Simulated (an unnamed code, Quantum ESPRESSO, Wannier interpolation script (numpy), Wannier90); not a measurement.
# Spin Hall response of ZnAg, part 2 of 2

How well does ZnAg turn a charge current into a spin current?

Quantum ESPRESSO and Wannier90; PBE, plane waves, spinors with spin–orbit coupling; Wannier interpolation.

So far. Step 2 (Self-consistent run): The run, held to time reversal, converged; its Fermi energy lies at 16.98 eV on this program's zero.

## 7. Check of the interpolation

Level of this step: PBE plane-wave DFT on spinors with spin-orbit coupling, PseudoDojo norm-conserving fully relativistic potentials; Wannier interpolation (Wannier90).

Before any sum the model is held against the path.

Contents of w.win:

```
(the same file with)
geninterp = true
```

The run is started by

```
$ OMP_NUM_THREADS=1 postw90.x w > geninterp.out
```

Log:

```text
[excerpt: banners, tables of k-points and intermediate centres left out]
                                    SYSTEM
                                    ------
                              Lattice Vectors (Ang)
                    a_1     2.487326  -1.436337   0.000000
                    a_2     2.487326   1.436337   0.000000
                    a_3    -0.029038   0.000000   4.417552
                   Unit Cell Volume:      31.56462  (Ang^3)
                        Reciprocal-Space Vectors (Ang^-1)
                    b_1     1.263040  -2.187226   0.008302
                    b_2     1.263040   2.187226   0.008302
                    b_3    -0.000000   0.000000   1.422323
 *----------------------------------------------------------------------------*
 |   Site       Fractional Coordinate          Cartesian Coordinate (Ang)     |
 +----------------------------------------------------------------------------+
 | zn   1   0.33332   0.33332   0.25000   |    1.65090   0.00000   1.10439    |
 | ag   1   0.66667   0.66667   0.75000   |    3.29470  -0.00000   3.31317    |
 *----------------------------------------------------------------------------*
 *-------------------------------- POSTW90 -----------------------------------*
 |  Number of Wannier Functions               :                36             |
 |  Number of electrons per state             :                 1             |
 |  Scissor shift applied to conduction bands :             0.000             |
 |  Number of valence bands                   :       not defined             |
 |  Fermi energy (eV)                         :             0.000             |
 |  Output verbosity (1=low, 5=high)          :                 1             |
 |  Timing Level (1=low, 5=high)              :                 1             |
[... cut ...]
 *------------------------Generic Band Interpolation--------------------------*
 |  Compute Properties at given k-points      :                 T             |
 |  Calculate band gradients                  :                 F             |
 |  Write data into a single file             :                 T             |
 *----------------------------------------------------------------------------*
 *---------------------------------- K-MESH ----------------------------------*
 +----------------------------------------------------------------------------+
 |                    Distance to Nearest-Neighbour Shells                    |
 |                    ------------------------------------                    |
 |          Shell             Distance (Ang^-1)          Multiplicity         |
 |          -----             -----------------          ------------         |
 +----------------------------------------------------------------------------+
 | The b-vectors are chosen automatically                                     |
 | The following shells are used:                       1,  2,  3,  4         |
 +----------------------------------------------------------------------------+
 |                        Shell   # Nearest-Neighbours                        |
 |                        -----   --------------------                        |
 |                          1               4                                 |
 |                          2               2                                 |
 |                          3               2                                 |
 |                          4               2                                 |
 +----------------------------------------------------------------------------+
 | Completeness relation is fully satisfied [Eq. (B1), PRB 56, 12847 (1997)]  |
 +----------------------------------------------------------------------------+
 |                  b_k Vectors (Ang^-1) and Weights (Ang^2)                  |
 |                  ----------------------------------------                  |
 |            No.         b_k(x)      b_k(y)      b_k(z)        w_b           |
 |            ---        --------------------------------     --------        |
 +----------------------------------------------------------------------------+
 |                           b_k Directions (Ang^-1)                          |
 |                           -----------------------                          |
 |            No.           x           y           z                         |
 |            ---        --------------------------------                     |
 +----------------------------------------------------------------------------+
 Reading restart information from file w.chk :
 written on   at 22:08:55 ... done
 *---------------------------------------------------------------------------*
 |                      Generic Band Interpolation routines                  |
 *---------------------------------------------------------------------------*
 |                                All done.                                  |
 *---------------------------------------------------------------------------*
 *===========================================================================*
 *===========================================================================*
 All done: postw90 exiting
```

Hardware: 1 MPI rank of Arm Neoverse V2, shared host.

Wannier model against the run's bands. Electronic bands along the path, in eV, zero at the Fermi level; # counts the bands kept:

```tsv
point	#11	#12	#13	#14	#15	#16	#17	#18
Γ	-4.09	-4.09	-1.53	-1.53	1.99	1.99	15.90	15.90
halfway	-3.94	-3.93	2.03	2.04	3.38	3.39	7.29	7.34
C	0.11	0.14	0.55	0.59	0.78	0.82	8.96	9.20
halfway	-2.61	-2.61	-0.56	-0.56	5.69	5.69	6.00	6.00
C2	0.11	0.14	0.55	0.59	0.78	0.82	8.96	9.20
halfway	-1.58	-1.58	-0.46	-0.44	5.40	5.43	6.53	6.55
Y2	-2.60	-2.60	-0.56	-0.56	5.67	5.67	6.03	6.03
halfway	-4.23	-4.23	1.22	1.22	2.87	2.87	7.82	7.83
Γ	-4.09	-4.09	-1.53	-1.53	1.99	1.99	15.90	15.90
halfway	-4.28	-4.23	-1.67	-1.67	7.21	7.24	9.05	9.08
M2	-1.64	-1.64	-0.46	-0.46	1.00	1.00	3.76	3.76
```

The same for DFT:

```tsv
point	#11	#12	#13	#14	#15	#16	#17	#18
Γ	-4.09	-4.09	-1.53	-1.53	1.99	1.99	14.54	14.54
C	0.11	0.14	0.55	0.59	0.78	0.82	7.85	7.88
C2	0.11	0.14	0.55	0.59	0.78	0.82	7.85	7.88
Y2	-2.60	-2.60	-0.56	-0.56	5.20	5.20	5.55	5.55
Γ	-4.09	-4.09	-1.53	-1.53	1.99	1.99	14.54	14.54
M2	-1.71	-1.71	-0.42	-0.42	1.01	1.01	3.21	3.21
```

Numbers from this step:

```
miss along the path near the Fermi energy, r.m.s.  : 0.0682 eV
miss along the path near the Fermi energy, largest : 0.1684 eV
```

## 8. Sums over the zone

Now the model is summed over the zone. Several meshes show the convergence; the finer ones use the symmetry of the state to skip equivalent points.

A script takes Wannier90's subspace and gauge as they are, with no iterations of its own, and reads the exact spin matrices. Pairs of states closer than 0.02 eV are damped in the spin and orbital sums (the key broadening serves the optics alone). Meshes are rounded to multiples of the Wannier mesh, and the results are averaged over the point group, which imposes its zeros and equalities. 

Contents of berry.in:

```
seed = w
model = wannier90
reduce_mesh = true
fermi_energy = 16.97962
temperature = 300
threads = 2
electrons = 23
meshes = 12 12 6  30 30 15  42 42 21
outer_window = 7.22 55.98
frozen_window = 7.22 19.98
broadening = 0.2
plane = -0.5 -0.0 -0.5  1 0 0  0 0 1
plane_points = 61
node_window = 0.2
node_mesh = 14
```

The run is started by

```
$ python berry.py berry.in
```

Log:

```text
Wannier interpolation of Berry-phase quantities

 bands 74, functions 36, k-points 108 (6 6 3), neighbours 10
 states in the outer window: 62 to 72; frozen: 24 to 26
 subspace: Omega_I = 22.6463 A^2 [...]; least singular value of the projections 2.32e-01; [...]; share on the trial orbitals 0.9645
 total spread 40.9624 A^2
   n      centre (A)                     spread (A^2)
   1    1.6508    0.0000    1.1044     1.7510
   2    1.6508    0.0000    1.1044     1.7510
   3    1.6506    0.0000    1.1043     1.5450
   4    1.6506    0.0000    1.1043     1.5450
   5    1.5705    0.0000    1.0997     1.6550
   6    1.5705    0.0000    1.0997     1.6550
[...]
sums are averaged over 4 operations of the point group (2 with time reversal)
 Fermi level of the model for 23 electrons at 300 K: 16.7362 eV (-243 meV from the typed one)
 model ready after 6 s

 anomalous Hall conductivity at the Fermi level (S/cm)
   mesh            T = 0: yz          zx          xy    |  T: yz          zx          xy       seconds   points summed
   12   12    6          0.0         0.0         0.0  |         0.0         0.0         0.0       1.3       864
   30   30   15          0.0         0.0         0.0  |         0.0         0.0         0.0       5.9      4212
   42   42   21          0.0         0.0         0.0  |         0.0         0.0         0.0      14.6     10800
 mesh 12 12 6: spin Hall z:xy x:yz y:zx       9.1       3.7      10.2; orbital    -490.6    -286.0     924.1; Nernst   0.000   0.000   0.000
 mesh 30 30 15: spin Hall z:xy x:yz y:zx       2.4     -28.1      -8.7; orbital    -371.4    -303.2     555.5; Nernst   0.000   0.000   0.000
 mesh 42 42 21: spin Hall z:xy x:yz y:zx      70.6      25.7     -36.5; orbital    -379.8    -299.3    1020.3; Nernst   0.000   0.000   0.000
 largest part removed by the averaging on the shifted mesh 12 12 6 (noise of model and mesh): ahc 111, shc 48, ohc 903

 at the Fermi level, T = 300 K: states below 22.997, density of states 0.671 /eV a cell
[...]
plasma energies xx yy zz (eV):    9.522    9.568    9.209
[...]
spin Hall conductivity ((hbar/e) S/cm); rows current, columns field
   x         0.0       45.1        0.0
            21.3        0.0       25.7
             0.0       13.9        0.0
   y         9.8        0.0      -43.8
             0.0       68.0        0.0
           -36.5        0.0      -43.8
   z         0.0       70.6        0.0
           -69.1        0.0     -155.8
             0.0      113.6        0.0
 orbital (atom-centred) Hall conductivity ((hbar/e) S/cm); rows current, columns field
   x         0.0       89.6        0.0
           -36.3        0.0     -299.3
             0.0    -1029.8        0.0
   y       -30.8        0.0      312.1
             0.0       20.8        0.0
          1020.3        0.0      -51.6
   z         0.0     -379.8        0.0
           381.0        0.0      -18.7
             0.0     -150.4        0.0
 Berry curvature dipole D_ab:   0.0000  -0.1837   0.0000  -0.0398   0.0000   0.7747   0.0000  -0.0814   0.0000

[...]
curvature map on 61 x 61 points: largest |Omega| x y z (A^2)        3.9        2.4        1.7

 touching points of neighbouring bands within 0.2 eV: 0 found (1 s; the search isn't exhaustive)
    k (fractional)              lower band  E-EF (eV)  Chern number

 done after 35 s
```

Wall time 35 s (2 threads); peak memory 0.5 GiB; 60 s of CPU time.

The model misses the run's bands near the Fermi energy by more than 50 meV r.m.s. or 400 meV, so its sums are not taken as properties.

This step gave:

| Quantity | Value |
| --- | --- |
| least singular value of the projections | 0.2319 |
| miss along the path near the Fermi energy, r.m.s. | 0.0682 eV |
| miss along the path near the Fermi energy, largest | 0.1684 eV |

## 9. Spin Hall conductivity by postw90

postw90 gives one component by its own formula, as a check of size and sign.

Contents of w.win:

```
(the same file with)
berry = true
berry_task = shc
shc_method = qiao
berry_kmesh = 18 18 9
shc_alpha = 2
shc_beta = 3
shc_gamma = 1
kubo_adpt_smr = false
kubo_smr_fixed_en_width = 0.05
fermi_energy_min = 15.9796
fermi_energy_max = 17.9796
fermi_energy_step = 0.1
```

The run is started by

```
$ OMP_NUM_THREADS=1 mpirun -n 2 postw90.x w > shc.out
```

Log:

```text
[excerpt: banners, tables of k-points and intermediate centres left out]
                                    SYSTEM
                                    ------
                              Lattice Vectors (Ang)
                    a_1     2.487326  -1.436337   0.000000
                    a_2     2.487326   1.436337   0.000000
                    a_3    -0.029038   0.000000   4.417552
                   Unit Cell Volume:      31.56462  (Ang^3)
                        Reciprocal-Space Vectors (Ang^-1)
                    b_1     1.263040  -2.187226   0.008302
                    b_2     1.263040   2.187226   0.008302
                    b_3    -0.000000   0.000000   1.422323
 *----------------------------------------------------------------------------*
 |   Site       Fractional Coordinate          Cartesian Coordinate (Ang)     |
 +----------------------------------------------------------------------------+
 | zn   1   0.33332   0.33332   0.25000   |    1.65090   0.00000   1.10439    |
 | ag   1   0.66667   0.66667   0.75000   |    3.29470  -0.00000   3.31317    |
 *----------------------------------------------------------------------------*
 *-------------------------------- POSTW90 -----------------------------------*
 |  Number of Wannier Functions               :                36             |
 |  Number of electrons per state             :                 1             |
 |  Scissor shift applied to conduction bands :             0.000             |
 |  Number of valence bands                   :       not defined             |
 |  Fermi energy     :      21 steps from   15.980 to   17.980 eV             |
 |  Output verbosity (1=low, 5=high)          :                 1             |
 |  Timing Level (1=low, 5=high)              :                 1             |
[... cut ...]
 +----------------------------------------------------------------------------+
 | Completeness relation is fully satisfied [Eq. (B1), PRB 56, 12847 (1997)]  |
 +----------------------------------------------------------------------------+
 |                  b_k Vectors (Ang^-1) and Weights (Ang^2)                  |
 |                  ----------------------------------------                  |
 |            No.         b_k(x)      b_k(y)      b_k(z)        w_b           |
 |            ---        --------------------------------     --------        |
 +----------------------------------------------------------------------------+
 |                           b_k Directions (Ang^-1)                          |
 |                           -----------------------                          |
 |            No.           x           y           z                         |
 |            ---        --------------------------------                     |
 +----------------------------------------------------------------------------+
 Reading restart information from file w.chk :
 written on   at 22:08:55 ... done
 Reading overlaps from w.mmn in get_AA_R
 Reading spin matrices from w.spn in get_SS_R : Created
 Reading spin matrices from w.spn in get_SHC_R : Created
 Reading overlaps from w.mmn in get_SHC_R
 Properties calculated in module  b e r r y
   * Spin Hall Conductivity
     Qiao's SHC (Phys.Rev.B 98.214402)
     Fermi energy scan
 Calculation started
   k-points       wall      diff
 Interpolation grid: 18 18 9
 Using fixed smearing
       fixed smearing width    0.050 eV
 Output data files related to Spin Hall conductivity:
   * w-shc-fermiscan.dat
 All done: postw90 exiting
```

T = 0 K, mesh [18, 18, 9]. Table of spin Hall conductivity, x:yz by shift of the Fermi energy, zero at the Fermi energy typed for the model:

```tsv
shift of the Fermi energy (eV)	spin Hall conductivity, x:yz ((hbar/e) S/cm)
-1.000	36.5
-0.900	108
-0.800	43.1
-0.700	32.8
-0.600	27.3
-0.500	26.2
-0.400	74.4
-0.300	62.4
-0.200	-109
-0.100	42.1
0.000	24.8
0.100	-19.9
0.200	31.8
0.300	21
0.400	-3.4
0.500	14.8
0.600	189
0.700	-33.6
0.800	14.8
0.900	8.4
1.000	24
```

The scan is centred on the Fermi energy typed for the model. At zero temperature and on this coarse mesh it is a rough check.

## 10. Results

| Item | Value |
| --- | --- |
| Hall conductivities | none obtained |

**Reading.** No Hall value is taken from this chain: the model missed its limits, as told above.

[Logs and program files are shortened in this print: banners, set-up blocks, solver, clock and traceback lines can be left out without a mark of their own.]

[Logs are printed without paths, hosts, clocks, repeated set-up lines and the standing remarks that a program may print on its own settings, such as how far it seeks lower states.]

[Hosts, paths, dates, database ids (printed as entryN), source tags and the programs' standing remarks are cut or masked in the printed files.]

[Where a cell is said to come from a database of computed structures, the database is the Materials Project.]

[Lattice constants of own cells that a recipe calls measured were typed without a cited source.]

[This study's Quantum ESPRESSO runs used version 7.5.]
